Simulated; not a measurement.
# Bulk modulus of hexagonal tungsten carbide from 300 to 1200 K by Wachtman's law

## What is wanted

Stress estimates for hot tungsten carbide parts, and for carbide grains held in a metal binder, need the bulk modulus as a smooth function of temperature. For hexagonal WC the isothermal modulus has been computed at a few temperatures. This memo fits Wachtman's law to four of them and to the zero-temperature value, takes the temperature coefficient at 300 K from the fit, and extends the curve to 1200 K, a temperature kept out of the fit.

## Why the modulus falls

Let E(V) be the energy of the crystal at zero temperature, zero-point motion included. The simplest vibrational model has one characteristic temperature θ(V), so that the thermal free energy is

F_th = T f(θ/T).

The thermal energy is then U = F_th − T ∂F_th/∂T = θ f′(θ/T). With the Grüneisen parameter γ = −d ln θ/d ln V, the pressure is

P = −dE/dV + γU/V.

The thermal pressure acts on the modulus in two ways.

**Swelling.** At zero external pressure the volume grows by the fraction γU/(VB₀), to first order in U. With B′ = dB/dP, this changes the modulus by −B′γU/V.

**Curvature at fixed volume.** Since U is θ times a function of θ/T, (∂U/∂ln V)_T = γ(TC_V − U). With q = d ln γ/d ln V, the thermal pressure contributes

−V ∂(γU/V)/∂V = (γ/V)[(1 + γ − q)U − γTC_V].

The two together give

B₀ − B = (γ/V)[(B′ − 1 − γ + q)U + γTC_V].

The fall is roughly proportional to U, because the ratio of TC_V to U tends to one at high temperature. This is Anderson's argument.

For N atoms in the Debye model, with y = θ/T,

U = 9Nk_BT y⁻³ ∫₀^y x³/(eˣ − 1) dx.

At high temperature the integrand is x² − x³/2 + x⁴/12 − …, and the integral is y³/3 − y⁴/8 + y⁵/60 − …. Hence

U = 3Nk_B(T − 3θ/8 + θ²/(20T) − …),

TC_V = 3Nk_B(T − θ²/(20T) + …).

The fall therefore tends to a straight line in T that is displaced from the origin. Wachtman's form has the same limit:

B = B₀ − b_W T exp(−T₀/T) → B₀ − b_W(T − T₀ + T₀²/(2T) − …).

Matching the first two terms gives

b_W = 3Nk_Bγ(B′ − 1 + q)/V,

T₀ = (3θ/8)(B′ − 1 − γ + q)/(B′ − 1 + q).

T₀ is thus of the order of 3θ/8, but smaller for an isothermal modulus. It should not be converted into a Debye temperature, the less so in WC, where heavy tungsten and light carbon give two well-separated groups of vibrations.

Near absolute zero the vibrational energy U goes as T⁴, whereas the exponential vanishes faster than any power. The law therefore makes the first onset of the vibrational fall too small. WC is also a metal, and the thermal energy of its conduction electrons, which this model leaves out, goes as T² and outweighs the vibrational part at the lowest temperatures. The law should not be used there.

## Fitting the law

| quantity | symbol | value | unit | origin |
| --- | --- | --- | --- | --- |
| bulk modulus at zero temperature, zero-point motion included | B_0 | 415.46 | GPa | computed [1] |
| withheld temperature | T^* | 1200 | K | setting of the series |
| modulus at 900 K (from the table) | B_1 | 394.78 | GPa | computed [1] |
| modulus at 1000 K (from the table) | B_2 | 391.87 | GPa | computed [1] |

[1] Computed: unnamed code, DFT LDA, scalar-relativistic, plane waves, PAW; PAW set soft_1.

Taking logarithms, with B in GPa and T in K, turns the law into a straight line:

Y = ln[10³(B₀ − B)/T] = a + bX, X = 10³/T,

a = ln(10³b_W), b = −T₀/10³.

Fitted rows; u = X less its mean, w = Y less its mean; the sums of the last two columns are S_xx and S_xy (computed: unnamed code, DFT LDA, scalar-relativistic, plane waves, PAW; PAW set soft_1):

| T (K) | B (GPa) | X | Y | u | w | u² | u·w |
| --- | --- | --- | --- | --- | --- | --- | --- |
| 700 | 400.53 | 1.429 | 3.060 | 0.2315 | −0.0545 | 0.05359 | −0.012617 |
| 800 | 397.67 | 1.250 | 3.102 | 0.0525 | −0.0125 | 0.00276 | −0.000656 |
| 900 | 394.78 | 1.111 | 3.135 | −0.0865 | 0.0205 | 0.00748 | −0.001773 |
| 1000 | 391.87 | 1.000 | 3.161 | −0.1975 | 0.0465 | 0.03901 | −0.009184 |
| sum |  | 4.790 | 12.458 |  |  | 0.10284 | −0.024230 |
| mean |  | 1.1975 | 3.1145 |  |  |  |  |

Setting the derivatives of Σ(Y − a − bX)² with respect to a and b to zero gives the least-squares line:

b = S_xy/S_xx = −0.024230/0.10284 = −0.2356

a = Ȳ − bX̄ = 3.1145 + 0.2356 × 1.1975 = 3.3966

Residuals of the line, Y less (intercept + slope × X) (arithmetic):

| X | Y | line | residual |
| --- | --- | --- | --- |
| 1.429 | 3.060 | 3.0599 | 0.0001 |
| 1.250 | 3.102 | 3.1021 | −0.0001 |
| 1.111 | 3.135 | 3.1348 | 0.0002 |
| 1.000 | 3.161 | 3.1610 | 0.0000 |

The residuals are smaller than the last printed digit of Y, so their pattern carries no information. The scatter is taken instead from rounding: a step of 0.001 has a root-mean-square error of 0.001/√12, or about 0.0003, and s is set to 3.0×10⁻⁴.

The parameters of the law are

b_W = exp(3.3966) = 29.9 MPa/K

T₀ = −10³ × (−0.2356) = 236 K

## The coefficient at 300 K

With exp(−236/300) = 0.4554, the modulus is

B(300 K) = 415.46 − 29.9×10⁻³ × 300 × 0.4554 = 411.4 GPa.

Differentiating the law gives dB/dT = −b_W exp(−T₀/T)(1 + T₀/T), so that

(1/B) dB/dT = −29.9×10⁻³ × 0.4554 × (1 + 236/300)/411.4 = −59.1×10⁻⁶ K⁻¹.

Other members of the computed series, not used in the fit, test this part of the curve.

Further members of the series, neither fitted nor withheld (colder, or next to the withheld row) (computed: unnamed code, DFT LDA, scalar-relativistic, plane waves, PAW; PAW set soft_1):

| T (K) | B (GPa) |
| --- | --- |
| 100 | 415.08 |
| 200 | 413.60 |
| 300 | 411.40 |
| 400 | 408.85 |
| 500 | 406.15 |
| 600 | 403.36 |
| 1100 | 388.94 |

The modulus at 300 K agrees with the computed row. Between 200 and 400 K the rows fall by about 4.8 GPa, a mean slope of about 24 MPa/K. The slope of the law at 300 K is slightly steeper, partly because a slope at one point is being held against a mean over a wide interval.

## The modulus at 1200 K

Here X = 10³/1200 = 0.8333, and the predicted fall is

B₀ − B = 1200 × exp(3.3966 − 0.2356 × 0.8333)/10³ = 29.4 GPa.

The modulus is therefore 415.46 − 29.4 = 386.1 GPa.

A straight line through the 900 and 1000 K rows serves as a rival:

B₀ − B = 415.46 − 391.87 − [(391.87 − 394.78)/100] × 200 = 29.4 GPa.

The standard error of Y at 1200 K is

σ_pred = s√[1 + 1/n + (X − X̄)²/S_xx]

= 3.0×10⁻⁴ × √[1 + 1/4 + (0.8333 − 1.1975)²/0.10284] = 4.8×10⁻⁴.

An error in Y is a relative error in the fall, so this amounts to about 0.01 GPa. It measures rounding and carries no confidence level.

| step | symbol | value | unit |
| --- | --- | --- | --- |
| slope | b | −0.2356 | – |
| intercept | a | 3.3966 | – |
| scatter about the line | s | 3.0×10⁻⁴ | – |
| limiting slope b | b_W | 29.9 | MPa/K |
| Wachtman temperature | T_0 | 236 | K |
| modulus at 300 K | B_300 | 411.4 | GPa |
| temperature coefficient (1/B)dB/dT at 300 K | TC_B | −59.1 | 10⁻⁶/K |
| X at the withheld temperature | X^* | 0.8333 | – |
| predicted fall B₀ − B, Wachtman | ΔB^* | 29.4 | GPa |
| predicted fall, straight line through the two hottest fitted rows | ΔB^*_lin | 29.4 | GPa |
| standard error of Y at the withheld row | σ_pred | 4.8×10⁻⁴ | – |

| quantity | this estimate | held against | unit | estimate less reference |
| --- | --- | --- | --- | --- |
| fall of the modulus at 1200 K, Wachtman | 29.4 | 29.5 (a) | GPa | −0.10 (−0.3 %) |
| the same, straight line | 29.4 | 29.5 (a) | GPa | −0.10 (−0.3 %) |

(a) Full calculation of the withheld temperature, by the program, DFT LDA, scalar-relativistic, plane waves, PAW; PAW set soft_1.

The reference is the full quasi-harmonic calculation at 1200 K, made at the same level as the fitted rows. The falls in the table are rounded to 0.1 GPa, which is too coarse to rank the two estimates. Before rounding, Wachtman's law misses the reference by no more than about its own rounding error, while the straight line falls short by more than the rounding of the rows can explain. The withheld row thus supports the extrapolation and favours the law. The advantage hardly matters in use, because at these temperatures the curved term T₀²/(2T) is small and changes slowly. The exponential is needed mainly at 300 K, where the curve is still bending. Since all the rows come from one calculation, the comparison tests the form of the curve and not the phonons behind it. That calculation carries a warning about its thermal-expansion settings, which the agreement does not lift.

## Using the result, and improving it

For binder-free WC the law can be used from room temperature to 1200 K as a compact form of the computed curve. Well above that range, second-order effects of swelling and the anharmonicity at fixed volume, which quasi-harmonic theory leaves out, have more room to act.

Ultrasound measures the adiabatic modulus. Compression without heat exchange warms the crystal by dT/T = −γ dV/V, and the extra thermal pressure γC_V dT/V stiffens it by γ²TC_V/V. This cancels the last term in the expression for the fall, so the adiabatic modulus falls less steeply. Measured values must be converted before they are set beside these.

A series with a functional that gives better cell volumes would improve the absolute scale. Molecular dynamics at 1200 K would bring in the missing anharmonicity. The cheapest gain is one good measurement on dense, binder-free material near room temperature.

## The limiting input

The accuracy of the absolute modulus is limited by B₀. LDA overbinds, and its stiffnesses mostly come out too high. As an illustration, an error of 5 % in B₀ would be about 20 GPa, comparable with the whole thermal fall to 1200 K.

If the entire computed curve is shifted by a constant, b_W and T₀ stay as they are, the modulus at 1200 K moves by the same amount, and the temperature coefficient scales as 1/B. Lowering the curve by 5 % of B₀ would thus make the coefficient about 5 % larger in magnitude. A measured B₀ must not be combined with the computed hot rows in the fit, since the error of the level would then enter the fall itself.

Wall times in the study that this comes from, which may hold more runs than are used here (LDA, WC, 2 atoms), all on 1 × NVIDIA GB200 (shared by up to 2 runs) with 18 threads of Arm Neoverse V2, shared host:

| run | k-mesh | cutoff | q-mesh | wall time |
| --- | --- | --- | --- | --- |
| cell relaxation | 9×9×8 | 420 eV | – | 3 s |
| cell relaxation | 18×18×14 | 420 eV | – | 3.7 s |
| cell relaxation | 18×18×16 | 420 eV | – | 3.9 s |
| DFPT phonons and thermal expansion | 18×18×16 | 487.2 eV | 3×3×4 | 2.4 min |

[Starting structures of one or more of these runs were taken from the Crystallography Open Database.]
